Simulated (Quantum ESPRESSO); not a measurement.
# Ge (Fd-3m): phonons against volume

Which modes of Ge drive its thermal expansion?

Measurements to reproduce:
- volume expansion coefficient 16.2 1e-6/K, heat capacity C_P per formula unit 23.3 J/mol/K and bulk modulus 78 GPa near room temperature (given in “High-Throughput Prediction of Finite-Temperature Properties using the Quasi-Harmonic Approximation”, 2016, arXiv:1603.06924)

Method: DFT PBEsol, scalar-relativistic, plane waves, GBRV ultrasoft pseudopotentials, in Quantum ESPRESSO 7.5.

### Step 1. The structure

Symmetry: Fd-3m, No. 227, cubic system. The conventional cell has a = 5.658 Å, b = 5.658 Å, c = 5.658 Å, α = 90.00°, β = 90.00°, γ = 90.00°. Nearest to Ge lie 4 Ge at 2.45 Å.

Structure file:

```cif
data_structure
_symmetry_space_group_name_H-M 'Fd-3m:1'
_symmetry_Int_Tables_number 227
_cell_length_a 5.6578
_cell_length_b 5.6578
_cell_length_c 5.6578
_cell_angle_alpha 90.000
_cell_angle_beta 90.000
_cell_angle_gamma 90.000
_cell_volume 181.11
loop_
_atom_site_label
_atom_site_type_symbol
_atom_site_symmetry_multiplicity
_atom_site_Wyckoff_symbol
_atom_site_fract_x
_atom_site_fract_y
_atom_site_fract_z
_atom_site_occupancy
Ge1 Ge 8 b 0.00000 0.00000 0.50000 1
```

### Step 2. Probe on a coarse mesh

Before spending time, one coarse run tells the gap and the pressure of the starting cell.

Input file probe.in:

```
 &control
    calculation='scf',
    prefix='x',
    outdir='./tmp',
    pseudo_dir='./pseudo',
    tprnfor=.true.,
    tstress=.true.,
    verbosity='high',
 /
 &system
    ibrav=0,
    nat=2,
    ntyp=1,
    ecutwfc=45.0,
    ecutrho=270.0,
    occupations='smearing',
    smearing='gaussian',
    degauss=0.01,
 /
 &electrons
    conv_thr=1.0d-07,
    mixing_beta=0.7,
    electron_maxstep=100,
 /
ATOMIC_SPECIES
 Ge     72.6300  Ge.upf
CELL_PARAMETERS angstrom
     0.000000000    2.828910000    2.828910000
     2.828910000    0.000000000    2.828910000
     2.828910000    2.828910000    0.000000000
ATOMIC_POSITIONS crystal
 Ge     0.000000000   0.000000000   0.000000000
 Ge     0.250000000   0.250000000   0.250000000
K_POINTS automatic
 6 6 6 0 0 0
```

On the command line:

```console
> OMP_NUM_THREADS=1 mpirun -n 8 pw.x -nk 8 -in probe.in > probe.out
```

The log of the run:

```text
Program PWSCF v.7.5

     This program is part of the open-source Quantum ESPRESSO suite
     for quantum simulation of materials; please cite
         "P. Giannozzi et al., J. Phys.:Condens. Matter 21 395502 (2009);
         "P. Giannozzi et al., J. Phys.:Condens. Matter 29 465901 (2017);
         "P. Giannozzi et al., J. Chem. Phys. 152 154105 (2020);
     in publications or presentations arising from this work. More details at

     Message from routine setup:
     using ibrav=0 with symmetry is DISCOURAGED, use correct ibrav instead

     G-vector sticks info
     --------------------
     sticks:   dense  smooth     PW     G-vecs:    dense   smooth      PW
     Sum        1069     703    211                22995    12387    2109

     Using Slab Decomposition

     bravais-lattice index     =            0
     lattice parameter (alat)  =       7.5602  a.u.
     unit-cell volume          =     305.5512 (a.u.)^3
     number of atoms/cell      =            2
     number of atomic types    =            1
     number of electrons       =        28.00
     number of Kohn-Sham states=           18
     kinetic-energy cutoff     =      45.0000  Ry
     charge density cutoff     =     270.0000  Ry
     scf convergence threshold =      1.0E-07
     mixing beta               =       0.7000
     number of iterations used =            8  plain     mixing
     Exchange-correlation= SLA  PW   PSX  PSC
                           (   1   4  10   8   0   0   0)

     celldm(1)=   7.560195  celldm(2)=   0.000000  celldm(3)=   0.000000
     celldm(4)=   0.000000  celldm(5)=   0.000000  celldm(6)=   0.000000

     crystal axes: (cart. coord. in units of alat)
               a(1) = (   0.000000   0.707107   0.707107 )
               a(2) = (   0.707107   0.000000   0.707107 )
               a(3) = (   0.707107   0.707107   0.000000 )

     reciprocal axes: (cart. coord. in units 2 pi/alat)
               b(1) = ( -0.707107  0.707107  0.707107 )
               b(2) = (  0.707107 -0.707107  0.707107 )
               b(3) = (  0.707107  0.707107 -0.707107 )

     PseudoPot. # 1 for Ge read from file:
     ./pseudo/Ge.upf
     Pseudo is Ultrasoft + core correction, Zval = 14.0
     Using radial grid of  873 points,  6 beta functions with:
                l(1) =   0
                l(2) =   0
                l(3) =   1
                l(4) =   1
                l(5) =   2
                l(6) =   2
     Q(r) pseudized with  8 coefficients,  rinner =    1.400   1.400   1.400
                                                       1.400   1.400

     atomic species   valence    mass     pseudopotential
     Ge               14.00    72.63000     Ge( 1.00)

     48 Sym. Ops., with inversion, found (24 have fractional translation)

                                    s                        frac. trans.

      isym =  1     identity

 cryst.   s( 1) = (     1          0          0      )
                  (     0          1          0      )
                  (     0          0          1      )

 cart.    s( 1) = (  1.0000000 -0.0000000  0.0000000 )
                  ( -0.0000000  1.0000000  0.0000000 )
                  ( -0.0000000  0.0000000  1.0000000 )

      isym =  2     180 deg rotation - cart. axis [0,0,1]

 cryst.   s( 2) = (     0          1         -1      )
                  (     1          0         -1      )
                  (     0          0         -1      )

 cart.    s( 2) = ( -1.0000000  0.0000000  0.0000000 )
                  (  0.0000000 -1.0000000  0.0000000 )
                  (  0.0000000 -0.0000000  1.0000000 )

      isym =  3     180 deg rotation - cart. axis [0,1,0]

 cryst.   s( 3) = (     0         -1          1      )
                  (     0         -1          0      )
                  (     1         -1          0      )

 cart.    s( 3) = ( -1.0000000 -0.0000000 -0.0000000 )
                  (  0.0000000  1.0000000 -0.0000000 )
                  (  0.0000000  0.0000000 -1.0000000 )

      isym =  4     180 deg rotation - cart. axis [1,0,0]

 cryst.   s( 4) = (    -1          0          0      )
                  (    -1          0          1      )
                  (    -1          1          0      )

 cart.    s( 4) = (  1.0000000  0.0000000 -0.0000000 )
                  ( -0.0000000 -1.0000000 -0.0000000 )
                  ( -0.0000000 -0.0000000 -1.0000000 )

      isym =  5     180 deg rotation - cart. axis [1,1,0]

 cryst.   s( 5) = (    -1          0          1      )    f =( -0.2500000 )
                  (     0         -1          1      )       ( -0.2500000 )
                  (     0          0          1      )       ( -0.2500000 )

 cart.    s( 5) = ( -0.0000000  1.0000000 -0.0000000 )    f =( -0.3535534 )
                  (  1.0000000 -0.0000000 -0.0000000 )       ( -0.3535534 )
                  (  0.0000000 -0.0000000 -1.0000000 )       ( -0.3535534 )

      isym =  6     180 deg rotation - cart. axis [1,-1,0]

 cryst.   s( 6) = (     0         -1          0      )    f =( -0.2500000 )
                  (    -1          0          0      )       ( -0.2500000 )
                  (     0          0         -1      )       ( -0.2500000 )

 cart.    s( 6) = (  0.0000000 -1.0000000 -0.0000000 )    f =( -0.3535534 )
                  ( -1.0000000  0.0000000 -0.0000000 )       ( -0.3535534 )
                  ( -0.0000000  0.0000000 -1.0000000 )       ( -0.3535534 )

      isym =  7      90 deg rotation - cart. axis [0,0,-1]

 cryst.   s( 7) = (     0          1          0      )    f =( -0.2500000 )
                  (     0          1         -1      )       ( -0.2500000 )
                  (    -1          1          0      )       ( -0.2500000 )

 cart.    s( 7) = (  0.0000000  1.0000000  0.0000000 )    f =( -0.3535534 )
                  ( -1.0000000 -0.0000000  0.0000000 )       ( -0.3535534 )
                  ( -0.0000000 -0.0000000  1.0000000 )       ( -0.3535534 )

      isym =  8      90 deg rotation - cart. axis [0,0,1]

 cryst.   s( 8) = (     1          0         -1      )    f =( -0.2500000 )
                  (     1          0          0      )       ( -0.2500000 )
                  (     1         -1          0      )       ( -0.2500000 )

 cart.    s( 8) = ( -0.0000000 -1.0000000  0.0000000 )    f =( -0.3535534 )
                  (  1.0000000  0.0000000  0.0000000 )       ( -0.3535534 )
                  (  0.0000000  0.0000000  1.0000000 )       ( -0.3535534 )

      isym =  9     180 deg rotation - cart. axis [1,0,1]

 cryst.   s( 9) = (    -1          1          0      )    f =( -0.2500000 )
[...]
-16.4849 -16.4849 -16.4497 -16.3900 -16.3900 -16.2468 -16.2468 -16.2309
   -16.1775 -16.1775  -3.1811   2.2302   7.1708   7.1708   8.6875  12.0808
    12.0808  15.2881

     occupation numbers
     1.0000   1.0000   1.0000   1.0000   1.0000   1.0000   1.0000   1.0000
     1.0000   1.0000   1.0000   1.0000   1.0000   1.0000   0.0003   0.0000
     0.0000   0.0000

          k =-0.3536-0.3536 0.3536 (  1538 PWs)   bands (ev):

   -16.4873 -16.4873 -16.4452 -16.3846 -16.3846 -16.2499 -16.2499 -16.2362
   -16.1748 -16.1748  -2.3553   0.7142   6.9329   6.9329   8.4582  12.0419
    12.0419  15.3056

     occupation numbers
     1.0000   1.0000   1.0000   1.0000   1.0000   1.0000   1.0000   1.0000
     1.0000   1.0000   1.0000   1.0000   1.0000   1.0000   0.1549   0.0000
     0.0000   0.0000

          k = 0.2357 0.0000-0.0000 (  1531 PWs)   bands (ev):

[...]
12.7255  12.7255

     occupation numbers
[...]
0.0000   0.0000

          k = 0.3536 0.1179-0.1179 (  1549 PWs)   bands (ev):

[...]
13.1987  13.5895

     occupation numbers
[...]
0.0000   0.0000

          k =-0.2357-0.4714 0.4714 (  1555 PWs)   bands (ev):

[...]
13.2764  14.6758

     occupation numbers
[...]
0.0000   0.0000

          k =-0.1179-0.3536 0.3536 (  1557 PWs)   bands (ev):

[...]
12.7530  15.0104

     occupation numbers
[...]
k = 0.0000-0.2357 0.2357 (  1558 PWs)   bands (ev):

[...]
occupation numbers
[...]
k = 0.4714 0.0000-0.0000 (  1580 PWs)   bands (ev):

[...]
occupation numbers
[...]
k =-0.1179-0.5893 0.5893 (  1567 PWs)   bands (ev):

[...]
occupation numbers
[...]
k =-0.0000-0.4714 0.4714 (  1568 PWs)   bands (ev):

[...]
occupation numbers
[...]
k =-0.7071 0.0000 0.0000 (  1588 PWs)   bands (ev):

[...]
17.8204  17.8204

     occupation numbers
[...]
0.0000   0.0000

          k =-0.2357-0.4714 0.7071 (  1564 PWs)   bands (ev):

[...]
12.6116  15.3898

     occupation numbers
[...]
0.0000   0.0000

          k =-0.1179-0.3536 0.5893 (  1556 PWs)   bands (ev):

   -16.5123 -16.5020 -16.4017 -16.3516 -16.3289 -16.3209 -16.2873 -16.2606
   -16.1574 -16.1478  -1.4561   0.4601   4.1610   5.4402  11.3161  11.8822
    14.3569  14.3778

     occupation numbers
     1.0000   1.0000   1.0000   1.0000   1.0000   1.0000   1.0000   1.0000
     1.0000   1.0000   1.0000   1.0000   1.0000   1.0000   0.0000   0.0000
     0.0000   0.0000

          k =-0.7071 0.2357 0.0000 (  1558 PWs)   bands (ev):

   -16.5077 -16.5077 -16.3814 -16.3814 -16.3153 -16.3153 -16.2789 -16.2789
   -16.1512 -16.1512  -0.4851  -0.4851   4.5799   4.5799  10.9704  10.9704
    14.8556  14.8556

     occupation numbers
     1.0000   1.0000   1.0000   1.0000   1.0000   1.0000   1.0000   1.0000
     1.0000   1.0000   1.0000   1.0000   1.0000   1.0000   0.0000   0.0000
     0.0000   0.0000

     the Fermi energy is     8.3605 ev

!    total energy              =    -426.37786634 Ry
     estimated scf accuracy    <       0.00000005 Ry
     smearing contrib. (-TS)   =      -0.00016431 Ry
     internal energy E=F+TS    =    -426.37770204 Ry

     The total energy is F=E-TS. E is the sum of the following terms:
     one-electron contribution =    -278.59058660 Ry
     hartree contribution      =     164.99612352 Ry
     xc contribution           =    -115.28248075 Ry
     ewald contribution        =    -197.50075820 Ry

     convergence has been achieved in   5 iterations

     Forces acting on atoms (cartesian axes, Ry/au):

     atom    1 type  1   force =    -0.00000000   -0.00000000   -0.00000000
     atom    2 type  1   force =     0.00000000    0.00000000    0.00000000
     The non-local contrib.  to forces
     atom    1 type  1   force =     0.00000000    0.00000000   -0.00000000
     atom    2 type  1   force =    -0.00000000   -0.00000000    0.00000000
     The ionic contribution  to forces
     atom    1 type  1   force =     0.00000000    0.00000000    0.00000000
     atom    2 type  1   force =    -0.00000000   -0.00000000   -0.00000000
     The local contribution  to forces
     atom    1 type  1   force =    -0.00000000   -0.00000000   -0.00000000
     atom    2 type  1   force =     0.00000000    0.00000000    0.00000000
     The core correction contribution to forces
     atom    1 type  1   force =    -0.00000000   -0.00000000   -0.00000000
     atom    2 type  1   force =     0.00000000    0.00000000    0.00000000
     The Hubbard contrib.    to forces
     atom    1 type  1   force =     0.00000000    0.00000000    0.00000000
     atom    2 type  1   force =     0.00000000    0.00000000    0.00000000
     The SCF correction term to forces
     atom    1 type  1   force =    -0.00000000   -0.00000000   -0.00000000
     atom    2 type  1   force =    -0.00000000    0.00000000    0.00000000

     Total force =     0.000000     Total SCF correction =     0.000000

     Computing stress (Cartesian axis) and pressure

          total   stress  (Ry/bohr**3)                   (kbar)     P=        8.07
   0.00005483  -0.00000000  -0.00000000            8.07       -0.00       -0.00
  -0.00000000   0.00005483  -0.00000000           -0.00        8.07       -0.00
  -0.00000000  -0.00000000   0.00005483           -0.00       -0.00        8.07

     kinetic stress (kbar)  10038.00      0.00     -0.00
                                0.00  10038.00      0.00
                               -0.00      0.00  10038.00

     local   stress (kbar)   1935.05     -0.00      0.00
                               -0.00   1935.05      0.00
                                0.00      0.00   1935.05

     nonloc. stress (kbar)   3001.63     -0.00     -0.00
                               -0.00   3001.63     -0.00
                               -0.00     -0.00   3001.63

     hartree stress (kbar)  26478.67      0.00      0.00
                                0.00  26478.67     -0.00
                                0.00     -0.00  26478.67

     exc-cor stress (kbar)  19632.73     -0.00      0.00
                               -0.00  19632.73      0.00
                                0.00      0.00  19632.73

     corecor stress (kbar) -29382.98      0.00     -0.00
                                0.00 -29382.98     -0.00
                               -0.00     -0.00 -29382.98

     ewald   stress (kbar) -31695.03      0.00      0.00
                                0.00 -31695.03      0.00
                                0.00      0.00 -31695.03

     hubbard stress (kbar)      0.00      0.00      0.00
                                0.00      0.00      0.00
                                0.00      0.00      0.00

     DFT-D   stress (kbar)      0.00      0.00      0.00
[...]
XDM     stress (kbar)      0.00      0.00      0.00
[...]
dft-nl  stress (kbar)      0.00      0.00      0.00
                                0.00      0.00      0.00
                                0.00      0.00      0.00

     TS-vdW  stress (kbar)      0.00      0.00      0.00
                                0.00      0.00      0.00
                                0.00      0.00      0.00

     MDB     stress (kbar)      0.00      0.00      0.00
                                0.00      0.00      0.00
                                0.00      0.00      0.00

     3D-RISM stress (kbar)      0.00      0.00      0.00
                                0.00      0.00      0.00
                                0.00      0.00      0.00

     Writing all to output data dir ./tmp/x.save/ :
     XML data file, charge density, pseudopotentials, collected wavefunctions

   JOB DONE.
```

Run time: 1.9 s. Hardware: 8 MPI ranks of Arm Neoverse V2, shared host.

Numbers from this step:

| Item | Value |
| --- | --- |
| volume per atom | 22.64 Å³ |
| pressure | 0.807 GPa |
| gap on the k-mesh | 0 eV |

The start is under 0.81 GPa at this level and looks like a metal on this mesh.

[end of part 1 of 7]

[Logs are printed without paths, hosts, clocks, repeated set-up lines and the standing remarks that a program may print on its own settings, such as how far it seeks lower states.]

[Hosts, paths, dates, database ids (printed as entryN), source tags and the programs' standing remarks are cut or masked in the printed files.]

[A step with changed settings may run another functional than the one named; its input shows which.]

[Pressures of single members of a volume series are the stress at the run's cutoff; with an incomplete basis they can lie off −dE/dV of the same runs, and they are not shown converged.]
